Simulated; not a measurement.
# WSe2 (layers cut from the bulk crystal): band gap by G0W0 on PBEsol, part 2 of 2

How far does one-shot GW move the PBEsol gap of WSe2 (layers cut from the bulk crystal)?

PBEsol, then G0W0 on it, plane waves, PAW. Known limits of the many-body steps: not at the basis limit; coarse mesh for a sheet; no spin-orbit coupling.

So far. Step 3 (The PBEsol band structure): The gap is indirect, with the least direct gap 0.63 eV higher.

## Step 4: The quasiparticle correction

Now the one-shot GW correction: screening in the RPA, then the self-energy of the levels asked for. This step takes PAW set soft_1 files.

This step: G0W0 on PBEsol, plane waves, PAW; PAW set soft_1.

input.yaml

```yaml
crystal:
  lattice:
    - [3.2356349144, 0.0, 0.0]
    - [-1.6178174572, 2.8021420333, 0.0]
    - [0.0, 0.0, 42.3]
  atoms:
    - { symbol: Se, position: [0.3333333333, 0.6666666667, 0.3868597119] }
    - { symbol: W, position: [0.6666666667, 0.3333333333, 0.4265890927] }
    - { symbol: Se, position: [0.3333333333, 0.6666666667, 0.4663329842] }
    - { symbol: Se, position: [0.6666666667, 0.3333333333, 0.5336670158] }
    - { symbol: W, position: [0.3333333333, 0.6666666667, 0.5734109073] }
    - { symbol: Se, position: [0.6666666667, 0.3333333333, 0.6131402881] }
  periodic: [true, true, false]
kpoints:
  mp_grid: { grid: [6, 6, 1] }
hamiltonian:
  xc: pbesol
  pseudopotentials: { kind: paw, paw: { folder: soft_1 }, xc_functional: pbe }
scf:
  occupations: { method: fixed }
  convergence: { dr2_threshold: 1.0e-10 }
gw:
  n_empty_bands: 510
  ecut_chi: 70.0
  qp_bands: [v2, c2]
  qp_kpoints: band_edges
  screening: { model: contour_deformation }
```

The run is started by

```sh
dft run input.yaml --threads 2 --pin off --max-ram 92160MiB --backend cuda --events-out ev --progress --plain --runs-dir out --devices 1 --max-vram 13GiB
```

Numbers of over 12 decimals in the logs are rounded to 6 here.

The log of the run:

```text
GPUs: using 1 of 1 available (devices: 1).
[...]
GPU FFT provider: cuFFT
GPU libraries: cuBLAS 13.8.2, cuFFT 12.4.0, cuSOLVER 12.3.4
Crystal: 6 atoms, lattice volume = 383.522 Å³
Basis set: ecut = 420 eV, 7641 PW (Γ)
Bands: 56, of which v1, the nominal top of the filled ones, is band 46 counted from 1 (45 counted from 0)
Symmetry: 12 space group operations
[...]
k-points: 7 of 36
[...]
GPU buffer pool allocated for 165888 grid points (all kernels)
[...]
SCF iter  14: F=-42215.496775 eV  HF=-42215.496775 eV  |F-HF|=2.91e-10  |Δ(HF+E_count)|=  2.91e-11  Δρ=5.74e-8  dr2=4.84e-11  ethr=1.00e-12  ⟨swp⟩=2.3  Hψ=1013  notcnv=0
SCF 1 converged in 14 iterations: F = -42215.496775 eV  dr2 = 4.84e-11
[...]
the band table was solved once the SCF had ended and its energy, with any forces and stress, was formed, with the checks that follow a solve (2032 applications of the Hamiltonian). They found nothing against the state; the energy, forces and stress were not computed again (output.eigenvalues in the input reference)
[...]
G₀W₀ screening: q 1/7
[... further progress lines ...]
SCF converged after 14 iterations
Free energy (F): -42215.496775 eV
[...]
Internal energy: -42215.496775 eV  (E = F + TS)
E sigma→0 (E₀):  -42215.496775 eV
Fermi energy:    -4.856275 eV
[...]
--- Band table (eV; the first three rows and the last of 7) ---
  k-point 0: bands = [... 42 lower, -6.1876, -6.1876, -5.8259, -4.8563, -2.0382, -2.0382, -1.9505 (-1.9505°), -1.9505 (-1.9505°), ... 6 higher]
  k-point 1: bands = [... 42 lower, -6.5671, -6.2467, -5.8742, -5.5266, -3.0224, -2.7226, -2.4645, -2.4147, ... 6 higher]
  k-point 2: bands = [... 42 lower, -6.5316, -6.3361, -6.2619, -6.1224, -3.1165, -2.7344, -2.6848, -2.5792, ... 6 higher]
  k-point 6: bands = [... 42 lower, -7.4962, -7.4962, -5.2427, -5.0278, -3.2756, -3.2756, -2.8371, -1.9780, ... 6 higher]
  ° read free of the cell's end (the report's vacuum.weakly_bound_levels)
--- G₀W₀: contour deformation, 7 samples at zero and on the imaginary axis and 1 off it, 36 q-points, 510 empty bands' worth ---
  eigenvalues of the whole cell's RPA ε∞ on this k-mesh (on a slab, of 1 + 4πα/V) = 1.2591, 5.4552, 5.4552; static W/v taken at q = 0 is 0.341062
  gw.qp_kpoints: band_edges: 5 of 7 stored k-points solved, in 1 pass; an edge of the gap read off the rows below is read off those points alone
    valence top: of the k-points left out ik 3 came nearest to being solved in a further pass, in band 46 (counted from 1, as in the quasiparticle table): it holds the edge there only if its correction is more favourable than any solved in that band by at least 0.927 eV; those differ by 0.063 eV
    conduction bottom: of the k-points left out ik 2 came nearest to being solved in a further pass, in band 47 (counted from 1, as in the quasiparticle table): it holds the edge there only if its correction is more favourable than any solved in that band by at least 0.615 eV; those differ by 0.153 eV
    ik  band        ε_KS         Σx   Σc(E_QP)       V_xc       Z   E_QP_lin       E_QP  E_QP is
     0    45     -5.8259   -18.1269     1.1020   -16.9596  0.7396    -5.8913    -5.8911  root
     0    46     -4.8563   -19.1468     0.7027   -18.4926  0.7522    -4.8078    -4.8078  root
     0    47     -2.0382   -13.9758    -3.7828   -18.3606  0.7463    -1.4258    -1.4363  root
     0    48     -2.0382   -13.9758    -3.7828   -18.3606  0.7463    -1.4258    -1.4363  root
     1    45     -5.8742   -18.6959     1.1654   -17.4941  0.7389    -5.9106    -5.9105  root
     1    46     -5.5266   -19.0322     1.0051   -18.0432  0.7467    -5.5105    -5.5105  root
     1    47     -3.0224   -13.2079    -3.5727   -17.3004  0.7520    -2.4961    -2.5027  root
     1    48     -2.7226   -13.2747    -3.6771   -17.5025  0.7482    -2.1638    -2.1720  root
     4    45     -5.9419   -19.4378     1.2690   -18.1682  0.7370    -5.9425    -5.9425  root
     4    46     -5.8867   -19.5083     1.2717   -18.2356  0.7391    -5.8877    -5.8877  root
     4    47     -3.7314   -13.2888    -3.3510   -17.1296  0.7564    -3.2370    -3.2417  root
     4    48     -3.1542   -13.5248    -3.6111   -17.6885  0.7495    -2.5943    -2.6017  root
     5    45     -5.7200   -18.2643     1.0704   -17.1454  0.7440    -5.7685    -5.7685  root
     5    46     -5.5562   -18.6137     1.0044   -17.5952  0.7449    -5.5703    -5.5703  root
     5    47     -3.0904   -14.3978    -3.7258   -18.6821  0.7460    -2.5244    -2.5319  root
     5    48     -2.6369   -14.8973    -3.8929   -19.3791  0.7361    -2.0380    -2.0479  root
     6    45     -5.2427   -18.1768     0.6243   -17.5505  0.7454    -5.2447    -5.2447  root
     6    46     -5.0278   -18.5888     0.5215   -18.1153  0.7459    -4.9798    -4.9797  root
     6    47     -3.2756   -15.6061    -3.7307   -19.9791  0.7413    -2.6239    -2.6334  root
     6    48     -3.2756   -15.6061    -3.7307   -19.9791  0.7413    -2.6239    -2.6334  root
```

It took 32 s on 1 × NVIDIA H100 80GB HBM3 (shared by 6 runs) with 2 threads of AMD EPYC 7R13 (Zen 3), shared host; peak memory 2 GiB.

This step gave:

| Property | Result |
| --- | --- |
| bands summed | 556 |
| plane waves in the screening matrix | 501 |
| q-points in the mesh | 36 |
| G0W0 gap on the mesh | 1.566 eV |
| k of the valence top | 0, 0, 0 |
| k of the conduction bottom | 0.1667, 0.1667, 0 |
| starting gap on the mesh | 1.125 eV |
| Z at the valence top | 0.7522 |
| Z at the conduction bottom | 0.7564 |
| least direct G0W0 gap on the computed points | 2.346 eV |

The gap on the mesh goes from 1.12 eV to 1.57 eV, a correction of +0.44 eV. Between the two edge states, bare exchange in place of the xc potential would open the gap by 4.49 eV, and correlation takes back 4.05 eV.

Limits: finite bands, cutoff and mesh; coarse mesh for a sheet; no spin-orbit coupling. v1 is the top filled band, c1 the lowest empty one. Levels before and after the correction, in eV, zero at the valence-band top of each column:

```csv
,conduction bottom,valence top
Kohn-Sham,1.12,0.00
G0W0,1.57,0.00
```

|  | level | occupation | energy (eV) |
| --- | --- | --- | --- |
| Kohn-Sham | Γ v2 | 2 | -0.970 |
| Kohn-Sham | Γ v1 | 2 | 0.000 |
| Kohn-Sham | Γ c1-c2 | 0 | 2.818 |
| Kohn-Sham | (0.167 0.167 0) v2 | 2 | -1.086 |
| Kohn-Sham | (0.167 0.167 0) v1 | 2 | -1.030 |
| Kohn-Sham | (0.167 0.167 0) c1 | 0 | 1.125 |
| Kohn-Sham | (0.167 0.167 0) c2 | 0 | 1.702 |
| G0W0 | Γ v2 | 2 | -1.083 |
| G0W0 | Γ v1 | 2 | 0.000 |
| G0W0 | Γ c1-c2 | 0 | 3.371 |
| G0W0 | (0.167 0.167 0) v2 | 2 | -1.135 |
| G0W0 | (0.167 0.167 0) v1 | 2 | -1.080 |
| G0W0 | (0.167 0.167 0) c1 | 0 | 1.566 |
| G0W0 | (0.167 0.167 0) c2 | 0 | 2.206 |

The parts of the quasiparticle energy at the two band edges (eV; QP = start + Σx + Σc − Vxc):

```csv
run,edge,start,Σx,Σc,Vxc,Z,QP
G0W0,valence top,-4.86,-19.15,0.70,-18.49,0.75,-4.81
G0W0,conduction bottom,-3.73,-13.29,-3.35,-17.13,0.76,-3.24
```

## Step 5: What spin-orbit coupling does to the gap

The many-body steps leave out spin-orbit coupling, so its effect is taken from a two-component run, with twice the bands.

This step: DFT, PBEsol with spin-orbit coupling, plane waves, PAW; PAW set soft_1.

input.yaml, as its differences from that of step 4:

```diff
@@ -15,13 +15,21 @@
   mp_grid: { grid: [6, 6, 1] }
+  band_path:
+    path:
+      - [0.0, 0.0, 0.0]
+      - [0.5, 0.0, 0.0]
+      - [0.3333333333, 0.3333333333, 0.0]
+      - [0.1666666667, 0.1666666667, 0.0]
+    npoints: 1
 hamiltonian:
   xc: pbesol
-  pseudopotentials: { kind: paw, paw: { folder: soft_1 }, xc_functional: pbe }
+  pseudopotentials: { kind: paw_fr, paw: { folder: soft_1 }, xc_functional: pbe }
 scf:
-  occupations: { method: fixed }
-  convergence: { dr2_threshold: 1.0e-10 }
-gw:
-  n_empty_bands: 510
-  ecut_chi: 70.0
-  qp_bands: [v2, c2]
-  qp_kpoints: band_edges
-  screening: { model: contour_deformation }
+  occupations: { method: fermi_dirac, width: 0.02 }
+  n_extra_bands: 12
+magnetization:
+  noncollinear: true
+  spin_orbit: true
+output:
+  eigenvalues: true
+  forces: true
+  stress: true
```

The log of the run:

```text
[...]
GPUs: using 1 of 1 available (devices: 1).
[...]
non-collinear run that drives no moment, with spin-orbit: no starting moment large enough to seed its density (crystal.atoms[].spin), no starting occupations that ask for one, no magnetisation constraint and no magnetic field, so the semilocal B_xc is pinned to zero
[...]
GPU FFT provider: cuFFT
GPU libraries: cuBLAS 13.8.2, cuFFT 12.4.0, cuSOLVER 12.3.4
Crystal: 6 atoms, lattice volume = 383.522 Å³
Basis set: ecut = 420 eV, 7641 PW (Γ), exchange–correlation on 48×48×576 points (8 copies of the dense FFT grid, shifted against one another)
Bands: 104, of which v1, the nominal top of the filled ones, is band 92 counted from 1 (91 counted from 0)
Symmetry: 12 space group operations + 12 with time reversal
[...]
k-points: 7 of 36
Projection manifold: j_resolved (fully-relativistic pseudo-atomic orbitals)
[...]
GPU buffer pool allocated for 165888 grid points (all kernels)
[...]
SCF iter   1: F=—  HF=-42265.130888 eV  |F-HF|=—  |Δ(HF+E_count)|=         —  Δρ=1.94e-2  dr2=2.50e0  dr2_m=0.00e0 (ungated)  ethr=2.76e-3  |M|=0.00e0 ∫|m|=0.00e0 μB  |m|>n=0.0e0 m-floor=0.0e0 τ_xc=0.0e0  β_m=0.30  ⟨swp⟩=2.0  Hψ=2736  notcnv=0
[...]
spin=Noncollinear: Resta preconditioning applied to the charge; magnetization (m_x, m_y, m_z) channels mix plain (no charge-response kernel on spin).
[...]
Absolute magnetization: 0.0000 μB (∫|m|)
  site 0: m = (+0.0000, +0.0000, +0.0000) μB, |m| = 0.0000 μB  (R = 1.04 Å)
  site 1: m = (+0.0000, +0.0000, +0.0000) μB, |m| = 0.0000 μB  (R = 1.04 Å)
  site 2: m = (+0.0000, +0.0000, +0.0000) μB, |m| = 0.0000 μB  (R = 1.04 Å)
  site 3: m = (+0.0000, +0.0000, +0.0000) μB, |m| = 0.0000 μB  (R = 1.04 Å)
  site 4: m = (+0.0000, +0.0000, +0.0000) μB, |m| = 0.0000 μB  (R = 1.04 Å)
  site 5: m = (+0.0000, +0.0000, +0.0000) μB, |m| = 0.0000 μB  (R = 1.04 Å)
Free energy (F): -42264.387894 eV
[...]
Internal energy: -42264.387894 eV  (E = F + TS)
E sigma→0 (E₀):  -42264.387894 eV
Fermi energy:    -4.284570 eV
[...]
--- Forces (eV/Å), atoms counted from 1 ---
  atom   1  Se     0.00000000     0.00000000    -0.10540238
  atom   2  W      0.00000000    -0.00000000    -0.10050130
  atom   3  Se     0.00000000     0.00000000    -0.02185087
  atom   4  Se     0.00000000    -0.00000000     0.02185087
  atom   5  W      0.00000000     0.00000000     0.10050130
  atom   6  Se    -0.00000000    -0.00000000     0.10540238
  max |Σ_I F_I| component: 1.39e-17 eV/Å
--- 2D stress c σ (N/m, compression-positive) ---
        4.096726       0.000000       0.000000
        0.000000       4.096726       0.000000
        0.000000       0.000000       0.000000
  P = ½ c Tr σ = 4.0967 N/m
--- Band table (eV; the first three rows and the last of 7) ---
  k-point 0: bands = [... 88 lower, -5.7018, -5.7018, -4.7969, -4.7969, -2.1872, -2.1872, -2.1186, -2.1186, ... 8 higher]
  k-point 1: bands = [... 88 lower, -5.8114, -5.8114, -5.4808, -5.4808, -3.0216, -3.0216, -2.7315, -2.7315, ... 8 higher]
  k-point 2: bands = [... 88 lower, -6.1537, -6.1537, -6.0299, -6.0299, -3.1433, -3.1433, -2.7980, -2.7980, ... 8 higher]
  k-point 6: bands = [... 88 lower, -5.3630, -5.3630, -4.8782, -4.8782, -3.3558, -3.3558, -3.2772, -3.2772, ... 8 higher]
[key lines of the parts left out:]
SCF converged after 11 iterations
Magnetization: |M| = 0.0000 μB,  M = (+0.0000, +0.0000, +0.0000) μB
```

The job ended after 13 s (1 × NVIDIA H100 80GB HBM3 (shared by 6 runs) with 2 threads; peak memory 1.2 GiB).

Numbers from this step:

| Item | Value |
| --- | --- |
| gap | 1.060 eV |
| valence top at | Γ |
| conduction bottom at | k = (0.167, 0.167, 0.000) |
| least direct gap | 1.522 eV |
| cell height | 42.3 Å |
| thickness between outer atoms | 9.572 Å |
| ionisation potential (top face) | 4.797 eV |
| electron affinity (top face) | 3.737 eV |

The gap stands −0.07 eV against PBEsol.

With spin-orbit coupling the PBEsol gap goes from 1.125 eV to 1.060 eV, a change of −0.065 eV, read at the same corners and edge points and on the mesh. Added to the G0W0 gap, 1.566 eV, it gives 1.501 eV.

## Step 6: Summary of results

| Quantity | Value |
| --- | --- |
| PBEsol gap | 1.12 eV, indirect |
| G0W0 gap on the mesh | 1.57 eV, from k = Γ to k = (0.167, 0.167, 0.000) |
| with the spin-orbit change | 1.50 eV |
| GW settings | 6×6×1 mesh, 510 empty bands, screening to 70 eV, PAW set soft_1 files |
| known limits | not at the basis limit; coarse mesh for a sheet |

G0W0 changes the gap by +0.44 eV, from 1.12 eV to 1.57 eV on the mesh: the valence edge shifts by +0.05 eV and the conduction edge by +0.49 eV on the run's own scale; in a sheet such absolute shifts are far from their band limit. Z is 0.75 and 0.76 at the edges, as usual for well-defined quasiparticles. The GW step took 32 s, about 4.8 times the 6.6 s of the PBEsol step. The run is at finite bands, cutoff and mesh; with a second rung (250 bands and 38 eV gave 1.50 eV, 556 bands and 70 eV 1.57 eV), a line in one over the bands estimates the limit at 1.62 eV on this mesh. The mesh in the plane is coarse for a sheet; gap and any exciton binding can still move on denser ones.

[Paths, hosts, dates, memory and timing lines, banners, echoed tables and standing remarks are left out of the program output.]

[Logs are printed without paths, hosts, clocks, repeated set-up lines and the standing remarks that a program may print on its own settings, such as how far it seeks lower states.]

[Runs of the session that timed out or met a known fault of the program may be left out.]

[Cells called generated may have been cut or substituted from an entry of the Crystallography Open Database or the Materials Project.]

[Hosts, paths, dates, database ids (printed as entryN), source tags and the programs' standing remarks are cut or masked in the printed files.]
